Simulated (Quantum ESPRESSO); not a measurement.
# HfO2: pressure against volume, fitted and tested on a withheld row

System: HfO2, 1 Hf and 2 O in the cell, space group Fm-3m. From the study “HfO2 (Fm-3m): the LO frequency by hand”.

Method: DFT LDA, scalar-relativistic, plane waves, PseudoDojo norm-conserving pseudopotentials (Quantum ESPRESSO 7.5). Settings shared by all rows: cutoff 92 Ry, 8×8×8 k-mesh, fixed occupations, SCF threshold 1.00e-12 Ry.

Each row is one run; the cell is scaled evenly and the fractional positions agree within 0.0002.

Results; the value marked ? is withheld (times on 4 MPI ranks of Arm Neoverse V1, shared host):

```csv
volume (Å³/atom),pressure (GPa),time
9.5685,20.65,15 s
9.8738,9.51,18 s
10.179,0.00,19 s
10.485,?,22 s
10.79,-15.08,19 s
```

Choose a law, fit it, and give the withheld pressure (volume = 10.485 Å³/atom).

**Law.** The bulk modulus is B = −dP/d ln V, and it changes with volume, so the pressure is fitted as a parabola in u = ln(V/10.179). In symbols, P = c0 + c1 u + c2 u², with pressure in GPa.

**Fit.** Least squares on 4 rows gives c0 = -0.024496, c1 = -295.016 and c2 = 631.593.

```csv
volume (Å³/atom),u,computed,fit,computed − fit
9.5685,-0.06185,20.65,20.638,0.012
9.8738,-0.030442,9.51,9.542,-0.032
10.179,0,0.00,-0.024,0.024
10.79,0.058293,-15.08,-15.076,-0.004
```

At V = 10.179, where u = 0, the slope gives B = −dP/d ln V = 295 GPa. The fit crosses zero pressure at u = -8.3e-5, V = 10.18 Å³/atom.

**Prediction.** At volume = 10.485 Å³/atom, u = 0.029619, so the law predicts -8.208 GPa. The computed value is -8.13 GPa, 0.078 above the prediction (1.0 % of it). The row lies between fitted rows, so this is an interpolation.

[Host names and launcher messages were left out of these logs when they were recorded.]

[Logs are printed without paths, hosts, clocks, repeated set-up lines and the standing remarks that a program may print on its own settings, such as how far it seeks lower states.]

[Hosts, paths, dates, database ids (printed as entryN), source tags and the programs' standing remarks are cut or masked in the printed files.]
